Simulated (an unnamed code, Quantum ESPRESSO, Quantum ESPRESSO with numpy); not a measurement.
# BeSe: band edges in two programs, part 2 of 4

Wanted: the same band-edge quantities of BeSe from two programs at one cell.

Quantum ESPRESSO 7.5 and the unnamed code; DFT LDA, scalar-relativistic, plane waves, GBRV ultrasoft pseudopotentials (the session's first sound run).

So far, gap on the ground-state mesh (eV): step 2 (ground state, Quantum ESPRESSO) 2.39.

The database entry behind the starting cell differs from later determinations by our own check (about 1.3 % short), so it need not match the best structure at ambient conditions.

## 3. Bands over the whole zone, Quantum ESPRESSO

Transport needs the bands over the whole zone. They are solved at fixed density on 22×22×22 points, with empty bands.

File nscf.in:

```
&control
  verbosity = 'high'
   calculation = 'nscf'
   prefix = 'x'
   outdir = './tmp'
   pseudo_dir = './pseudo'
/
&system
  nbnd = 13
   ibrav = 0
   nat = 2
   ntyp = 2
   ecutwfc = 45.0
   ecutrho = 270.0
   occupations = 'fixed'
/
&electrons
  diago_full_acc = .true.
  diago_thr_init = 1.0d-9
   conv_thr = 1.0d-12
   mixing_beta = 0.7
   electron_maxstep = 100
/
ATOMIC_SPECIES
 Be      9.0122  Be.upf
 Se     78.9710  Se.upf
CELL_PARAMETERS angstrom
     0.000000000    2.542290231    2.542290231
     2.542290231    0.000000000    2.542290231
     2.542290231    2.542290231    0.000000000
ATOMIC_POSITIONS crystal
 Be     0.000000000   0.000000000   0.000000000
 Se     0.250000000   0.250000000   0.250000000
K_POINTS automatic
 22 22 22 0 0 0
```

Run with:

```
> OMP_NUM_THREADS=1 mpirun -n 4 pw.x -nk 4 -in nscf.in > nscf.out
```

Output:

```text
[banner, memory and clock lines left out]
Program PWSCF v.7.5

     Atomic positions and unit cell read from directory:
     ./tmp/x.save/

     Message from routine setup:
     using ibrav=0 with symmetry is DISCOURAGED, use correct ibrav instead

     G-vector sticks info

     bravais-lattice index     =            0
     lattice parameter (alat)  =       6.7942  a.u.
     unit-cell volume          =     221.7696 (a.u.)^3
     number of atoms/cell      =            2
     number of atomic types    =            2
     number of electrons       =        10.00
     number of Kohn-Sham states=           13
     kinetic-energy cutoff     =      45.0000  Ry
     charge density cutoff     =     270.0000  Ry
     Exchange-correlation= SLA  PZ   NOGX NOGC
                           (   1   1   0   0   0   0   0)

     celldm(1)=   6.794210  celldm(2)=   0.000000  celldm(3)=   0.000000
     celldm(4)=   0.000000  celldm(5)=   0.000000  celldm(6)=   0.000000

     crystal axes: (cart. coord. in units of alat)
               a(1) = (   0.000000   0.707107   0.707107 )
               a(2) = (   0.707107   0.000000   0.707107 )
               a(3) = (   0.707107   0.707107   0.000000 )

     reciprocal axes: (cart. coord. in units 2 pi/alat)
               b(1) = ( -0.707107  0.707107  0.707107 )
               b(2) = (  0.707107 -0.707107  0.707107 )
               b(3) = (  0.707107  0.707107 -0.707107 )

     PseudoPot. # 1 for Be read from file:
     ./pseudo/Be.upf
     Pseudo is Ultrasoft, Zval =  4.0
     Using radial grid of  769 points,  6 beta functions with:
                l(1) =   0
                l(2) =   0
                l(3) =   0
                l(4) =   1
                l(5) =   1
                l(6) =   2
     Q(r) pseudized with 10 coefficients,  rinner =    1.000   1.000   1.000
                                                       1.000   1.000

     PseudoPot. # 2 for Se read from file:
     ./pseudo/Se.upf
     Pseudo is Ultrasoft + core correction, Zval =  6.0
     Using radial grid of  877 points,  6 beta functions with:
                l(1) =   0
                l(2) =   0
                l(3) =   1
                l(4) =   1
                l(5) =   2
                l(6) =   2
     Q(r) pseudized with  8 coefficients,  rinner =    1.300   1.300   1.300
                                                       1.300   1.300

     atomic species   valence    mass     pseudopotential
     Be                4.00     9.01220     Be( 1.00)
     Se                6.00    78.97100     Se( 1.00)

     24 Sym. Ops. (no inversion) found

   Cartesian axes

     site n.     atom                  positions (alat units)
         1        Be     tau(   1) = (   0.0000000   0.0000000   0.0000000  )
         2        Se     tau(   2) = (   0.3535534   0.3535534   0.3535534  )

   Crystallographic axes

     site n.     atom                  positions (cryst. coord.)
         1        Be     tau(   1) = (  0.0000000  0.0000000  0.0000000  )
         2        Se     tau(   2) = (  0.2500000  0.2500000  0.2500000  )

     number of k points=   328
                       cart. coord. in units 2pi/alat
        k(    1) = (   0.0000000   0.0000000   0.0000000), wk =   0.0001878
        k(    2) = (   0.0321412   0.0321412  -0.0321412), wk =   0.0015026
        k(    3) = (   0.0642824   0.0642824  -0.0642824), wk =   0.0015026
        k(    4) = (   0.0964237   0.0964237  -0.0964237), wk =   0.0015026
        k(    5) = (   0.1285649   0.1285649  -0.1285649), wk =   0.0015026
        k(    6) = (   0.1607061   0.1607061  -0.1607061), wk =   0.0015026
        [...]

                       cryst. coord.
        k(    1) = (   0.0000000   0.0000000   0.0000000), wk =   0.0001878
        k(    2) = (   0.0000000   0.0000000   0.0454545), wk =   0.0015026
        k(    3) = (   0.0000000   0.0000000   0.0909091), wk =   0.0015026
        k(    4) = (   0.0000000   0.0000000   0.1363636), wk =   0.0015026
        k(    5) = (   0.0000000   0.0000000   0.1818182), wk =   0.0015026
        k(    6) = (  -0.0000000  -0.0000000   0.2272727), wk =   0.0015026
        [...]

     Dense  grid:    16529 G-vectors     FFT dimensions: (  36,  36,  36)

     Smooth grid:     9185 G-vectors     FFT dimensions: (  30,  30,  30)

     The potential is recalculated from file :
     ./tmp/x.save/charge-density

     Starting wfcs are    9 randomized atomic wfcs +    4 random wfcs

     Band Structure Calculation
     Davidson diagonalization with overlap

     Computing kpt #:     1  of    82 on this pool

     Computing kpt #:     2  of    82 on this pool

     Computing kpt #:     3  of    82 on this pool

     Computing kpt #:     4  of    82 on this pool

     Computing kpt #:     5  of    82 on this pool

     Computing kpt #:     6  of    82 on this pool

     Computing kpt #:     7  of    82 on this pool

     Computing kpt #:     8  of    82 on this pool

     Computing kpt #:     9  of    82 on this pool

     Computing kpt #:    10  of    82 on this pool

     Computing kpt #:    11  of    82 on this pool

     Computing kpt #:    12  of    82 on this pool

     Computing kpt #:    13  of    82 on this pool

     Computing kpt #:    14  of    82 on this pool

     Computing kpt #:    15  of    82 on this pool

     Computing kpt #:    16  of    82 on this pool

[...]
Computing kpt #:    75  of    82 on this pool

     Computing kpt #:    76  of    82 on this pool

     Computing kpt #:    77  of    82 on this pool

     Computing kpt #:    78  of    82 on this pool

     Computing kpt #:    79  of    82 on this pool

     Computing kpt #:    80  of    82 on this pool

     Computing kpt #:    81  of    82 on this pool

     Computing kpt #:    82  of    82 on this pool

     ethr =  1.00E-09,  avg # of iterations = 54.4

     End of band structure calculation

          k = 0.0000 0.0000 0.0000 (  1139 PWs)   bands (ev):

   -92.2814  -8.4724   5.5964   5.5964   5.5964  10.0196  10.5383  10.5383
    10.5383  17.6562  18.3175  18.3175  20.1319

          k = 0.0321 0.0321-0.0321 (  1133 PWs)   bands (ev):

   -92.2814  -8.4508   5.3634   5.5631   5.5631  10.0877  10.5933  10.5933
    10.7093  17.6786  18.0585  18.0585  20.0673

          k = 0.0643 0.0643-0.0643 (  1134 PWs)   bands (ev):

   -92.2814  -8.3867   4.7793   5.4701   5.4701  10.1417  10.7459  10.7459
    11.2556  17.5911  17.5911  17.7268  19.9426

          k = 0.0964 0.0964-0.0964 (  1137 PWs)   bands (ev):

   -92.2814  -8.2821   4.0277   5.3343   5.3343  10.1438  10.9620  10.9620
    12.0244  17.1805  17.1805  17.7483  19.9009

     [... levels at further points cut ...]
          k =-0.7071 0.3214-0.0000 (  1134 PWs)   bands (ev):

   -92.2813  -6.5291   1.0421   1.6177   2.1081  11.3904  12.6361  12.9972
    14.0664  19.1333  19.3461  21.8945  22.7058

     highest occupied, lowest unoccupied level (ev):     5.5964    7.9881

     XML data file, pseudopotentials, collected wavefunctions
```

Numbers from this step:

```
gap on the band mesh : 2.392 eV
```

## 4. Effective masses, Quantum ESPRESSO

Central differences along 13 directions give the curvature at each extremum. Two step lengths are used, which the caption names.

bands.in, as its differences from nscf.in of step 3:

```diff
@@ -2,3 +2,3 @@
   verbosity = 'high'
-   calculation = 'nscf'
+   calculation = 'bands'
    prefix = 'x'
@@ -33,3 +33,12 @@
  Se     0.250000000   0.250000000   0.250000000
-K_POINTS automatic
- 22 22 22 0 0 0
+K_POINTS crystal
+ 106
+   0.000000000 -0.500000000 -0.500000000 1
+   0.000000000 -0.483815278 -0.483815278 1
+   0.016184722 -0.500000000 -0.483815278 1
+   0.016184722 -0.483815278 -0.500000000 1
+   0.011444327 -0.488555673 -0.477111346 1
+  -0.011444327 -0.488555673 -0.500000000 1
+   0.011444327 -0.477111346 -0.488555673 1
+  -0.011444327 -0.500000000 -0.488555673 1
+      [... 98 more points cut here ...]
```

Run with:

```
> OMP_NUM_THREADS=1 mpirun -n 4 pw.x -nk 4 -in bands.in > bands.out
```

Output:

```text
[banner, memory and clock lines left out]
Program PWSCF v.7.5

     Atomic positions and unit cell read from directory:
     ./tmp/x.save/

     Message from routine setup:
     using ibrav=0 with symmetry is DISCOURAGED, use correct ibrav instead

     G-vector sticks info

     bravais-lattice index     =            0
     lattice parameter (alat)  =       6.7942  a.u.
     unit-cell volume          =     221.7696 (a.u.)^3
     number of atoms/cell      =            2
     number of atomic types    =            2
     number of electrons       =        10.00
     number of Kohn-Sham states=           13
     kinetic-energy cutoff     =      45.0000  Ry
     charge density cutoff     =     270.0000  Ry
     Exchange-correlation= SLA  PZ   NOGX NOGC
                           (   1   1   0   0   0   0   0)

     celldm(1)=   6.794210  celldm(2)=   0.000000  celldm(3)=   0.000000
     celldm(4)=   0.000000  celldm(5)=   0.000000  celldm(6)=   0.000000

     crystal axes: (cart. coord. in units of alat)
               a(1) = (   0.000000   0.707107   0.707107 )
               a(2) = (   0.707107   0.000000   0.707107 )
               a(3) = (   0.707107   0.707107   0.000000 )

     reciprocal axes: (cart. coord. in units 2 pi/alat)
               b(1) = ( -0.707107  0.707107  0.707107 )
               b(2) = (  0.707107 -0.707107  0.707107 )
               b(3) = (  0.707107  0.707107 -0.707107 )

     PseudoPot. # 1 for Be read from file:
     ./pseudo/Be.upf
     Pseudo is Ultrasoft, Zval =  4.0
     Using radial grid of  769 points,  6 beta functions with:
                l(1) =   0
                l(2) =   0
                l(3) =   0
                l(4) =   1
                l(5) =   1
                l(6) =   2
     Q(r) pseudized with 10 coefficients,  rinner =    1.000   1.000   1.000
                                                       1.000   1.000

     PseudoPot. # 2 for Se read from file:
     ./pseudo/Se.upf
     Pseudo is Ultrasoft + core correction, Zval =  6.0
     Using radial grid of  877 points,  6 beta functions with:
                l(1) =   0
                l(2) =   0
                l(3) =   1
                l(4) =   1
                l(5) =   2
                l(6) =   2
     Q(r) pseudized with  8 coefficients,  rinner =    1.300   1.300   1.300
                                                       1.300   1.300

     atomic species   valence    mass     pseudopotential
     Be                4.00     9.01220     Be( 1.00)
     Se                6.00    78.97100     Se( 1.00)

     24 Sym. Ops. (no inversion) found

   Cartesian axes

     site n.     atom                  positions (alat units)
         1        Be     tau(   1) = (   0.0000000   0.0000000   0.0000000  )
         2        Se     tau(   2) = (   0.3535534   0.3535534   0.3535534  )

   Crystallographic axes

     site n.     atom                  positions (cryst. coord.)
         1        Be     tau(   1) = (  0.0000000  0.0000000  0.0000000  )
         2        Se     tau(   2) = (  0.2500000  0.2500000  0.2500000  )

     number of k points=   106
                       cart. coord. in units 2pi/alat
        k(    1) = (  -0.7071068   0.0000000   0.0000000), wk =   0.0188679
        k(    2) = (  -0.6842181   0.0000000  -0.0000000), wk =   0.0188679
        k(    3) = (  -0.7071068   0.0228887  -0.0000000), wk =   0.0188679
        k(    4) = (  -0.7071068   0.0000000   0.0228887), wk =   0.0188679
        k(    5) = (  -0.6909221   0.0161847  -0.0000000), wk =   0.0188679
        k(    6) = (  -0.6909221  -0.0161847  -0.0000000), wk =   0.0188679
        [...]

                       cryst. coord.
        k(    1) = (   0.0000000  -0.5000000  -0.5000000), wk =   0.0188679
        k(    2) = (  -0.0000000  -0.4838153  -0.4838153), wk =   0.0188679
        k(    3) = (   0.0161847  -0.5000000  -0.4838153), wk =   0.0188679
        k(    4) = (   0.0161847  -0.4838153  -0.5000000), wk =   0.0188679
        k(    5) = (   0.0114443  -0.4885557  -0.4771113), wk =   0.0188679
        k(    6) = (  -0.0114443  -0.4885557  -0.5000000), wk =   0.0188679
        [...]

     Dense  grid:    16529 G-vectors     FFT dimensions: (  36,  36,  36)

     Smooth grid:     9185 G-vectors     FFT dimensions: (  30,  30,  30)

     The potential is recalculated from file :
     ./tmp/x.save/charge-density

     Starting wfcs are    9 randomized atomic wfcs +    4 random wfcs

     Band Structure Calculation
     Davidson diagonalization with overlap

     Computing kpt #:     1  of    27 on this pool

     Computing kpt #:     2  of    27 on this pool

     Computing kpt #:     3  of    27 on this pool

     Computing kpt #:     4  of    27 on this pool

     Computing kpt #:     5  of    27 on this pool

     Computing kpt #:     6  of    27 on this pool

     Computing kpt #:     7  of    27 on this pool

     Computing kpt #:     8  of    27 on this pool

     Computing kpt #:     9  of    27 on this pool

     Computing kpt #:    10  of    27 on this pool

     Computing kpt #:    11  of    27 on this pool

     Computing kpt #:    12  of    27 on this pool

     Computing kpt #:    13  of    27 on this pool

     Computing kpt #:    14  of    27 on this pool

     Computing kpt #:    15  of    27 on this pool

     Computing kpt #:    16  of    27 on this pool

[...]
Computing kpt #:    20  of    27 on this pool

     Computing kpt #:    21  of    27 on this pool

     Computing kpt #:    22  of    27 on this pool

     Computing kpt #:    23  of    27 on this pool

     Computing kpt #:    24  of    27 on this pool

     Computing kpt #:    25  of    27 on this pool

     Computing kpt #:    26  of    27 on this pool

     Computing kpt #:    27  of    27 on this pool

     ethr =  1.00E-09,  avg # of iterations = 58.8

     End of band structure calculation

          k =-0.7071 0.0000 0.0000 (  1138 PWs)   bands (ev):

   -92.2814  -6.5687   0.3496   2.8000   2.8000   7.9881   9.7357  17.4600
    17.4600  20.4732  20.4768  22.1841  22.1841

          k =-0.6842 0.0000-0.0000 (  1130 PWs)   bands (ev):

   -92.2813  -6.5759   0.3616   2.8047   2.8047   7.9954   9.7417  17.4263
    17.4263  20.2950  20.6283  22.2248  22.2248

          k =-0.7071 0.0229-0.0000 (  1126 PWs)   bands (ev):

   -92.2813  -6.5683   0.3538   2.7899   2.7910   8.0117   9.7550  17.4294
    17.4419  20.4248  20.4294  22.0964  22.2116

          k =-0.7071 0.0000 0.0229 (  1126 PWs)   bands (ev):

   -92.2813  -6.5683   0.3538   2.7899   2.7910   8.0117   9.7550  17.4294
    17.4419  20.4248  20.4294  22.0964  22.2116

     [... levels at further points cut ...]
          k = 0.0099-0.0099-0.0099 (  1139 PWs)   bands (ev):

   -92.2814  -8.4703   5.5731   5.5932   5.5932  10.0286  10.5436  10.5436
    10.5531  17.6585  18.2882  18.2882  20.1251

     XML data file, pseudopotentials, collected wavefunctions
```

This step gave:

| Property | Result |
| --- | --- |
| gap | 2.392 eV |
| least direct gap at the extrema | 4.423 eV |

Principal masses from central differences at 0.008 and 0.03 1/Å; none where several bands meet, where no mass tensor could be fitted or where the gap at the point is too small for a parabola; 0.04 and 0.08 1/Å away from Γ, extrapolated to zero step, since the plane-wave count jumps with k. Band extrema:

| band | point | k1 | k2 | k3 | valleys in the zone | degeneracy | E - E_VBM (eV) | direct gap there (eV) | m1 (m_e) | m2 (m_e) | m3 (m_e) | DOS mass of one valley (m_e) | conductivity mass (m_e) | non-parabolicity (1/eV) |
| --- | --- | --- | --- | --- | --- | --- | --- | --- | --- | --- | --- | --- | --- | --- |
| conduction | X | 0 | -0.5 | -0.5 | 3 | 1 | 2.392 | 5.188 | 0.257 | 0.257 | 0.832 | 0.38 | 0.334 | - |
| valence | Γ | 0 | 0 | 0 | 1 | 3 | 0 | 4.423 | - | - | - | - | - | - |

Cartesian directions of the cell. Directional masses, by row:

| band | point | branch from the edge | offset from the edge (eV) | m along 100 (m_e) | m along 010 (m_e) | m along 001 (m_e) | m along 110 (m_e) | m along 101 (m_e) | m along 011 (m_e) | m along 111 (m_e) |
| --- | --- | --- | --- | --- | --- | --- | --- | --- | --- | --- |
| conduction | X | 1 | 0 | 0.832 | 0.257 | 0.257 | 0.393 | 0.393 | 0.257 | 0.334 |
| valence | Γ | 1 | 0 | 0.445 | 0.445 | 0.445 | 3.47 | 3.47 | 3.47 | 1.06 |
| valence | Γ | 2 | 0 | 0.445 | 0.445 | 0.445 | 0.445 | 0.445 | 0.445 | 1.06 |
| valence | Γ | 3 | 0 | 0.237 | 0.237 | 0.237 | 0.162 | 0.162 | 0.162 | 0.146 |

The refined gap is 2.392 eV, within a few meV of the value on the ground-state mesh. The valence top is threefold here, which spin–orbit coupling would split.

## 5. Transport from the interpolated bands, Quantum ESPRESSO

Boltzmann transport with one relaxation time: doping only moves the chemical potential, and τ drops out of the Seebeck and Hall coefficients.

This step: DFT LDA, scalar-relativistic, plane waves, GBRV ultrasoft pseudopotentials (Quantum ESPRESSO with numpy post-processing).

Numbers from this step:

```yaml
hole_density_of_states_mass_at_300_k: 1.63 m_e, all valleys
electron_density_of_states_mass_at_300_k: 0.803 m_e, all valleys; rough where light
gap_used: 2.392 eV
```

Mean of the diagonal. The Seebeck coefficient by n-type doping:

| n-type doping (cm^-3) | 300 K (μV/K) | 600 K (μV/K) | 900 K (μV/K) |
| --- | --- | --- | --- |
| 1.0e17 | -660 | -752 | -807 |
| 1.0e18 | -462 | -554 | -609 |
| 3.0e18 | -368 | -460 | -514 |
| 1.0e19 | -267 | -357 | -411 |
| 3.0e19 | -181 | -266 | -318 |
| 1.0e20 | -103 | -173 | -221 |
| 3.0e20 | -54.6 | -102 | -141 |
| 1.0e21 | -25.5 | -50.9 | -75.5 |

Mean of the diagonal. Table of Seebeck coefficient by p-type doping:

| p-type doping (cm^-3) | 300 K (μV/K) | 600 K (μV/K) | 900 K (μV/K) |
| --- | --- | --- | --- |
| 1.0e17 | 774 | 854 | 905 |
| 1.0e18 | 575 | 656 | 706 |
| 3.0e18 | 481 | 562 | 612 |
| 1.0e19 | 378 | 458 | 508 |
| 3.0e19 | 285 | 364 | 414 |
| 1.0e20 | 186 | 263 | 312 |
| 3.0e20 | 106 | 175 | 222 |
| 1.0e21 | 51 | 96.3 | 133 |

Settings: bands on 22×22×22 points, 2036 star functions (5 a point), sums on 120×120×120; no shift of the gap.

[end of part 2 of 4]

[Launcher and loader lines and one remark on files are left out of these logs.]

[Logs are printed without paths, hosts, clocks, repeated set-up lines and the standing remarks that a program may print on its own settings, such as how far it seeks lower states.]

[Hosts, paths, dates, database ids (printed as entryN), source tags and the programs' standing remarks are cut or masked in the printed files.]
